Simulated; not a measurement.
# Grüneisen parameters and expansion of TaC (Fm-3m), part 2 of 4

Aim: how the vibrations of TaC shift with volume, and the expansion that follows.

DFT LDA, scalar-relativistic, plane waves, PAW; PAW set soft_1.

So far. Step 2 (A first coarse run): The start is under -7.4 GPa at this level and looks like a metal on this mesh. Step 4 (Tight relaxation): The residual pressure is 1.1e-4 GPa, small enough for phonons.

The database entry behind the starting cell differs from later determinations by our own check (0.1 to 0.3 % short, probably kX units), so it need not match the best structure at ambient conditions.

**5. Phonons, V/V0 1**

Phonons at this volume give one point of F(V, T); meshes stay fixed along the series.

Contents of input.yaml:

```yaml
crystal:
  lattice:
    - [0.0, 2.2068843923, 2.2068843923]
    - [2.2068843923, 0.0, 2.2068843923]
    - [2.2068843923, 2.2068843923, 0.0]
  atoms:
    - { symbol: Ta, position: [0.0, 0.0, 0.0] }
    - { symbol: C, position: [0.5, 0.5, 0.5] }
kpoints:
  mp_grid: { grid: [16, 16, 16] }
hamiltonian:
  xc: lda
  pseudopotentials: { kind: paw, paw: { folder: soft_1 }, xc_functional: pbe }
scf:
  occupations: { method: methfessel_paxton, width: 0.2 }
  lower_state_search: "off"
output:
  eigenvalues: true
phonons:
  method: dfpt
  qmesh: [4, 4, 4]
  temperatures: { t_max: 1000, t_step: 50 }
  qpath:
    path:
      - [[0.0, 0.0, 0.0], [0.5, 0.0, 0.5], [0.625, 0.25, 0.625]]
      - [[0.375, 0.375, 0.75], [0.0, 0.0, 0.0], [0.5, 0.5, 0.5], [0.5, 0.25, 0.75], [0.5, 0.0, 0.5]]
    npoints: 10
```

Started as:

```console
> dft run input.yaml --threads 8 --pin off --max-ram 16384MiB --backend cpu --events-out ev --progress --plain --runs-dir out
```

Numbers of over 12 decimals in the logs are rounded to 6 here.

What it wrote:

```text
[...]
Crystal: 2 atoms, lattice volume = 21.497 Å³
Basis set: ecut = 420 eV, 411 PW (Γ), exchange–correlation on 48×48×48 points (8 copies of the dense FFT grid, shifted against one another)
Bands: 13, of which v1, the nominal top of the filled ones, is band 9 counted from 1 (8 counted from 0)
Symmetry: 48 space group operations
k-points: 145 of 4096
[...]
SCF iter   1: F=—  HF=-9928.647204 eV  |F-HF|=—  |Δ(HF+E_count)|=         —  Δρ=1.09e-1  dr2=3.54e0  ethr=3.10e-3  ⟨swp⟩=5.0  Hψ=20447  notcnv=0
automatic band count: the SCF goes on with 17 bands, as 13 were too few: they end inside the smearing window of the response
[...]
SCF iter   2: F=—  HF=-9928.248120 eV  |F-HF|=—  |Δ(HF+E_count)|=   3.99e-1  S|Δr|=    0.00e0  Δρ=8.08e-2  dr2=1.96e0  ethr=3.10e-3  ⟨swp⟩=1.7  Hψ=3795  notcnv=0  defer=127
[...]
SCF iter   8: F=-9927.733796 eV  HF=-9927.733796 eV  |F-HF|=5.46e-12  |Δ(HF+E_count)|=  3.82e-11  S|Δr|=    0.00e0  Δρ=1.81e-7  dr2=4.39e-12  ethr=1.00e-12  ⟨swp⟩=9.2  Hψ=13211  notcnv=0
SCF 1 converged in 8 iterations: F = -9927.733796 eV  dr2 = 4.39e-12
[...]
phonons: the bands overlap, so this run is a metal and interpolates without the dipole-dipole term. If the crystal is really an insulator or semiconductor, its LO-TO splitting is missing
NSCF: frozen V_eff on 145 k-points
[...]
DFPT response loops at q = (0, 0, 0) (fractional): preconditioner auto → Kerker (q_TF=auto, 2.624 Å⁻¹) (partly filled bands, converged f_vac=0.000); β = 1.00, the filter's whole step (`scf.mixing.beta` (0.50) is not read by the response loops under this deck's `scf.mixing.preconditioner`; to damp them name `kerker` or `kerker_dos`, under which they read `scf.mixing.beta`, and type it under 1.00, their step now; both keys bind the ground state too); Broyden in place of MSR1
[...]
SCF converged after 8 iterations
[...]
Free energy (F): -9927.733796 eV
[...]
Internal energy: -9927.736556 eV  (E = F + TS)
E sigma→0 (E₀):  -9927.734486 eV
Entropy (-TS):   0.002760 eV (1.380 meV/atom)
Fermi energy:    20.123754 eV
[...]
--- Band table (eV; the first three rows and the last of 145) ---
  k-point 0: bands = [... 5 lower, 18.7531, 18.7531, 18.7531, 19.6849, 19.6849, 19.6849, 20.8355, 20.8355, ... 4 higher]
  k-point 1: bands = [... 5 lower, 18.1634, 18.5144, 18.5144, 19.2853, 19.2853, 20.0473, 21.6999, 21.6999, ... 4 higher]
  k-point 2: bands = [... 5 lower, 17.1363, 17.6392, 17.6392, 19.4451, 19.4451, 20.4795, 23.0826, 23.0826, ... 4 higher]
  k-point 144: bands = [... 5 lower, 14.7728, 15.1528, 15.1528, 21.8173, 21.8173, 24.4136, 25.3304, 26.9110, ... 4 higher]
--- Phonons (Γ-DFPT): 2 representative perturbations + reference (Σ response iterations 6) ---
  ASR residual: 1.304e-4 → 0.000e0 eV/Å²; symmetrization residual: 9.263e-7 eV/Å²
  ASR residual per site (eV/Å²): 6.12e-5 1.30e-4
  Γ frequencies (cm⁻¹): 0.00 0.00 0.00 574.30 574.30 574.30
--- Phonons (arbitrary-q DFPT): 8 irreducible q on the 4×4×4 mesh ---
  q = [0.0000, 0.0000, 0.0000] (star 1, of the zone-centre solve; hermiticity 1.36e-7, symmetrization 5.46e-14): -0.00 -0.00 -0.00 574.30 574.30 574.30
  q = [0.0000, 0.0000, 0.2500] (star 8, 2 solved perturbations on 2176 of 4096 k-point pairs; hermiticity 1.67e-7, symmetrization 1.39e-13): 110.59 110.59 170.28 610.57 610.57 659.32
[...]
q = [0.0000, 0.2500, 0.2500] (star 6, 4 solved perturbations in 3616 linear systems a pass and spin channel, the states on 1160 of 4096 k-point pairs; hermiticity 1.14e-7, symmetrization 2.55e-14): 119.18 119.18 157.62 586.76 586.76 677.86
[...]
sum rule: each row above includes the acoustic sum rule's correction from the zone centre's row sums; it moved no ω² by more than (1.72 cm⁻¹)²
  mesh force constants: q→R imaginary residual 3.54e-18; ASR residual 1.304e-4 → 0.000e0 eV/Å²; symmetrization residual 2.132e-14 eV/Å²
  interpolated dispersion: 62 rows × 6 modes
  density of states and harmonic sums: on the 24×24×24 q-mesh, interpolated from the force constants of a 4×4×4 supercell (no non-analytic term)
  largest difference from the sums on the solved wave vectors: F 9.97e-3 eV, S 1.40e-5 and C_V 4.02e-6 eV/K
  zero-point energy: 0.144748 eV/cell   skipped modes (ω ≤ 0): 3   left out of the sums: 3.62e-5 of the cell's modes: C_V's classical limit lies that fraction below 3 k_B per atom; for a crystal, a wire or a layer, F and S can be off by more, and a phonons.interpolated_qmesh denser along its periods is the remedy for the sampling
```

Wall time 2.3 min (8 threads of Arm Neoverse V1, shared host); peak memory 3.2 GiB; 17 min of CPU time.

Numbers from this step:

* Γ frequencies: 0, 0, 0, 574.3, 574.3, 574.3 cm⁻¹ (negative: imaginary)
* lowest frequency on the path: 0 cm⁻¹
* zero-point energy: 0.1447 eV/cell
* point group: m-3m
* highest frequency: 706.7 cm⁻¹
* Debye temperature from the second moment: 856 K

No LO-TO term. Phonon branches along the path, in cm⁻¹:

```
    point  branch 1  branch 2  branch 3  branch 4  branch 5  branch 6
        Γ         0         0         0       574       574       574
  halfway       119       119       158       587       587       678
        X       156       156       181       610       610       646
  halfway       155       165       178       618       620       636
        U       144       171       172       614       634       645
jump to K       144       171       172       614       634       645
  halfway       109       131       161       588       628       678
        Γ         0         0         0       574       574       574
  halfway       111       111       170       611       611       659
        L       100       100       154       647       647       707
  halfway       125       142       170       630       635       673
        W       143       170       170       615       615       650
  halfway       155       167       176       616       629       631
        X       156       156       181       610       610       646
```

The phonon branches as a text plot (rows in cm⁻¹):

```
    692 |      **            ****            *********
    663 |    **  ****      **    *          *         ******
    633 |   *        ************ **       * ************   *****
    604 |  *    ********  ****** ****    ****            ********
    574 |*******                **********
    545 |
    515 |
    486 |
    456 |
    427 |
    398 |
    368 |
    339 |
    309 |
    280 |
    250 |
    221 |
    191 |           ****                                      ***
    162 |    *********************         **********************
    133 |   *  **        ****  ** **      *         ********
    103 |  * **              ********    * **********
     74 |   *                       *     *
     44 | **                         *  **
     15 |**                           **
         Γ           X  U|K            Γ         L        W     X
```

Tetrahedra on 24 24 24, mean over bins of 10 cm⁻¹. Phonon density of states against wavenumber; read off at these points:

```
wavenumber (cm⁻¹)  phonon density of states (1/cm⁻¹/cell)
                5                                       0
               25                                  1.2e-4
               45                                  4.6e-4
               65                                 0.00115
               85                                 0.00257
               95                                 0.00397
              115                                  0.0350
              135                                  0.0315
              155                                  0.0358
              165                                  0.0672
              175                                  0.0415
              195                                       0
              215                                       0
              235                                       0
              255                                       0
              265                                       0
              285                                       0
              305                                       0
              325                                       0
              345                                       0
              365                                       0
              385                                       0
              405                                       0
              425                                       0
              445                                       0
              455                                       0
              475                                       0
              495                                       0
              515                                       0
              535                                       0
              555                                       0
              575                                 0.00204
              595                                  0.0201
              615                                  0.0418
              625                                  0.0387
              645                                  0.0360
              665                                  0.0171
              675                                  0.0249
              685                                  0.0164
              705                                 0.00116
```

Harmonic. Thermo, by row:

```
T (K)  F_vib (meV/atom)  S (J/mol-atom/K)  C_V (J/mol-atom/K)
    0             72.37                 0                   0
   50             72.23             1.261               3.702
  100             70.45             5.691               8.926
  150              66.4             9.859               11.71
  200             60.31             13.57               14.17
  250             52.39             16.97               16.32
  300             42.77             20.11               18.05
  350             31.59             22.99               19.39
  400             18.98             25.65               20.41
  450              5.04              28.1                21.2
  500            -10.12             30.37                21.8
  550             -26.4             32.47               22.28
  600            -43.74             34.43               22.66
  650            -62.06             36.25               22.97
  700             -81.3             37.96               23.22
  750            -101.4             39.57               23.43
  800            -122.3             41.09                23.6
  850              -144             42.53               23.75
  900            -166.4             43.89               23.87
  950            -189.4             45.18               23.97
 1000            -213.2             46.41               24.06
```

Phonopy on the run's constants, 21x21x21 mesh, Gaussian sigma 5.3 cm⁻¹. Modes against wavenumber; read off at these points; values in 1/cm⁻¹/cell:

```
wavenumber (cm⁻¹)        C       Ta
              0.0        0   2.0e-5
             20.0   3.8e-6   7.4e-5
             40.0   1.6e-5   3.0e-4
             60.0   4.9e-5   7.8e-4
             80.0   1.0e-4  0.00203
            100.0   2.0e-4  0.00927
            120.0   3.0e-4   0.0309
            140.0   3.1e-4   0.0316
            160.0   4.6e-4   0.0490
            168.7   5.4e-4   0.0609
            180.0   1.6e-4   0.0187
            200.0        0   3.4e-6
            220.0        0        0
            240.0        0        0
            260.0        0        0
            280.0        0        0
            300.0        0        0
            320.0        0        0
            340.0        0        0
            360.0        0        0
            380.0        0        0
            400.0        0        0
            420.0        0        0
            440.0        0        0
            460.0        0        0
            480.0        0        0
            500.0        0        0
            520.0        0        0
            540.0        0        0
            560.0   1.4e-5        0
            580.0  0.00689   3.5e-4
            600.0   0.0230   5.8e-4
            620.0   0.0390   4.8e-4
            640.0   0.0410   1.7e-4
            660.0   0.0166   5.0e-5
            676.4   0.0227   3.0e-5
            680.0   0.0213   2.2e-5
            700.0  0.00352        0
            720.0   1.4e-5        0
```

No LO-TO term. The modes at Γ (shares of kinetic energy by element, %):

```
mode  frequency (cm⁻¹)  symmetry  Ta %  C %
   1               0.0       T1u    94    6
   2               0.0       T1u    94    6
   3               0.0       T1u    94    6
   4             574.3       T1u     6   94
   5             574.3       T1u     6   94
   6             574.3       T1u     6   94
```

Displacements in mode 5 (574.3 cm⁻¹), the largest set to 1:
```
Ta1  0.00 -0.07 -0.03
C2   0.00  1.00  0.38
```

No mode is imaginary beyond numerical noise at the solved wavevectors.

**6. A cell at another volume, V/V0 1.015**

Symmetry fixes every atom, so a single point at the scaled cell gives the energy and pressure of this member.

input.yaml, the sections that differ from step 5:

```yaml
crystal:
  lattice:
    - [0.0, 2.2178640974, 2.2178640974]
    - [2.2178640974, 0.0, 2.2178640974]
    - [2.2178640974, 2.2178640974, 0.0]
  atoms:
    - { symbol: Ta, position: [0.0, 0.0, 0.0] }
    - { symbol: C, position: [0.5, 0.5, 0.5] }
output:
  forces: true
  stress: true
  eigenvalues: true
# kpoints, hamiltonian, scf: as in step 5
# phonons: removed
```

What it wrote:

```text
[...]
Crystal: 2 atoms, lattice volume = 21.819 Å³
Basis set: ecut = 420 eV, 411 PW (Γ)
Bands: 13, of which v1, the nominal top of the filled ones, is band 9 counted from 1 (8 counted from 0)
Symmetry: 48 space group operations
[...]
k-points: 145 of 4096
[...]
SCF iter   1: F=—  HF=-9928.626673 eV  |F-HF|=—  |Δ(HF+E_count)|=         —  Δρ=1.07e-1  dr2=3.50e0  ethr=3.10e-3  ⟨swp⟩=5.0  Hψ=9298  notcnv=0
[...]
SCF iter   6: F=-9927.728498 eV  HF=-9927.728498 eV  |F-HF|=6.25e-8  |Δ(HF+E_count)|=   5.05e-7  S|Δr|=    0.00e0  Δρ=2.24e-5  dr2=7.96e-8  ethr=5.88e-10  ⟨swp⟩=7.2  Hψ=9308  notcnv=0
SCF 1 converged in 6 iterations: F = -9927.728498 eV  dr2 = 7.96e-8
[...]
SCF converged after 6 iterations
[...]
Free energy (F): -9927.728498 eV
[...]
Internal energy: -9927.731379 eV  (E = F + TS)
E sigma→0 (E₀):  -9927.729218 eV
Entropy (-TS):   0.002880 eV (1.440 meV/atom)
Fermi energy:    19.800647 eV
[...]
--- Stress (GPa, compression-positive) ---
       -5.193159      -0.000000       0.000000
        0.000000      -5.193159       0.000000
        0.000000      -0.000000      -5.193159
  P = ⅓ Tr σ = -5.1932 GPa (-51.932 kbar)
--- Band table (eV; the first three rows and the last of 145) ---
  k-point 0: bands = [... 5 lower, 18.4552, 18.4552, 18.4552, 19.3687, 19.3687, 19.3687, 20.4921, 20.4921]
  k-point 1: bands = [... 5 lower, 17.8705, 18.2168, 18.2168, 18.9755, 18.9755, 19.7251, 21.3455, 21.3455]
  k-point 2: bands = [... 5 lower, 16.8516, 17.3516, 17.3516, 19.1340, 19.1340, 20.1483, 22.7067, 22.7067]
  k-point 144: bands = [... 5 lower, 14.5116, 14.8682, 14.8682, 21.4633, 21.4633, 23.9903, 24.8790, 26.4150]
```

It took 1.3 s on 8 threads; peak memory 0.33 GiB.

This step gave:

```yaml
pressure: -5.193 GPa
volume_per_atom: 10.91 Å³/atom
```

The run ends at a pressure of -5.19 GPa.

**7. Phonons, V/V0 1.015**

The same q-mesh and k-mesh are kept at every volume, so that much of their error can cancel in the differences.

Edit input.yaml of step 6 so:

```diff
@@ -17,4 +17,11 @@
 output:
-  forces: true
-  stress: true
   eigenvalues: true
+phonons:
+  method: dfpt
+  qmesh: [4, 4, 4]
+  temperatures: { t_max: 1000, t_step: 50 }
+  qpath:
+    path:
+      - [[0.0, 0.0, 0.0], [0.5, 0.0, 0.5], [0.625, 0.25, 0.625]]
+      - [[0.375, 0.375, 0.75], [0.0, 0.0, 0.0], [0.5, 0.5, 0.5], [0.5, 0.25, 0.75], [0.5, 0.0, 0.5]]
+    npoints: 10
```

What it wrote:

```text
[...]
Crystal: 2 atoms, lattice volume = 21.819 Å³
Basis set: ecut = 420 eV, 411 PW (Γ), exchange–correlation on 48×48×48 points (8 copies of the dense FFT grid, shifted against one another)
Bands: 13, of which v1, the nominal top of the filled ones, is band 9 counted from 1 (8 counted from 0)
Symmetry: 48 space group operations
k-points: 145 of 4096
[...]
k-point 144: bands = [... 5 lower, 14.5117, 14.8683, 14.8683, 21.4634, 21.4634, 23.9904, 24.8791, 26.4152, ... 4 higher]
[...]
ASR residual: 1.234e-4 → 0.000e0 eV/Å²; symmetrization residual: 9.689e-7 eV/Å²
  ASR residual per site (eV/Å²): 5.22e-5 1.23e-4
  Γ frequencies (cm⁻¹): 0.00 0.00 0.00 557.86 557.86 557.86
--- Phonons (arbitrary-q DFPT): 8 irreducible q on the 4×4×4 mesh ---
[...]
interpolated dispersion: 62 rows × 6 modes
[...]
[key lines of the parts left out:]
SCF converged after 8 iterations
Free energy (F): -9927.728499 eV
Fermi energy:    19.800754 eV
```

Run time: 2.3 min. Hardware: 8 threads; peak memory 3.2 GiB.

No mode is imaginary beyond numerical noise at the solved wavevectors. The highest zone-centre mode (no LO–TO term) moved by -2.9 % for a volume change of +1.5 %.

**8. Single point at a scaled cell, V/V0 0.985**

Symmetry fixes every atom, so a single point at the scaled cell gives the energy and pressure of this member.

The cell differs from the one that the last finished run ended in (a 3.137 → 3.105 Å, b 3.137 → 3.105 Å, c 3.137 → 3.105 Å).

input.yaml, the sections that differ from step 7:

```yaml
crystal:
  lattice:
    - [0.0, 2.1957943338, 2.1957943338]
    - [2.1957943338, 0.0, 2.1957943338]
    - [2.1957943338, 2.1957943338, 0.0]
  atoms:
    - { symbol: Ta, position: [0.0, 0.0, 0.0] }
    - { symbol: C, position: [0.5, 0.5, 0.5] }
output:
  forces: true
  stress: true
  eigenvalues: true
# kpoints, hamiltonian, scf: as in step 7
# phonons: removed
```

What it wrote:

```text
[...]
Crystal: 2 atoms, lattice volume = 21.174 Å³
Basis set: ecut = 420 eV, 411 PW (Γ)
Bands: 13, of which v1, the nominal top of the filled ones, is band 9 counted from 1 (8 counted from 0)
Symmetry: 48 space group operations
[...]
k-points: 145 of 4096
[...]
--- Band table (eV; the first three rows and the last of 145) ---
  k-point 0: bands = [... 5 lower, 19.0586, 19.0586, 19.0586, 20.0097, 20.0097, 20.0097, 21.1879, 21.1879]
  k-point 1: bands = [... 5 lower, 18.4639, 18.8198, 18.8198, 19.6031, 19.6031, 20.3778, 22.0638, 22.0638]
  k-point 2: bands = [... 5 lower, 17.4286, 17.9344, 17.9344, 19.7642, 19.7642, 20.8192, 23.4685, 23.4685]
  k-point 144: bands = [... 5 lower, 15.0410, 15.4464, 15.4464, 22.1807, 22.1807, 24.8486, 25.7947, 27.4212]
[key lines of the parts left out:]
SCF converged after 6 iterations
Free energy (F): -9927.728218 eV
Fermi energy:    20.455369 eV
P = ⅓ Tr σ = 5.6105 GPa (56.105 kbar)
```

Run time: 0.67 s. Hardware: 8 threads; peak memory 0.32 GiB.

The run ends at a pressure of 5.61 GPa.

[end of part 2 of 4]

[Logs are printed without paths, hosts, clocks, repeated set-up lines and the standing remarks that a program may print on its own settings, such as how far it seeks lower states.]

[Hosts, paths, dates, database ids (printed as entryN), source tags and the programs' standing remarks are cut or masked in the printed files.]

[A step with changed settings may run another functional than the one named; its input shows which.]

[Of the runs on displaced cells, only some may be shown.]
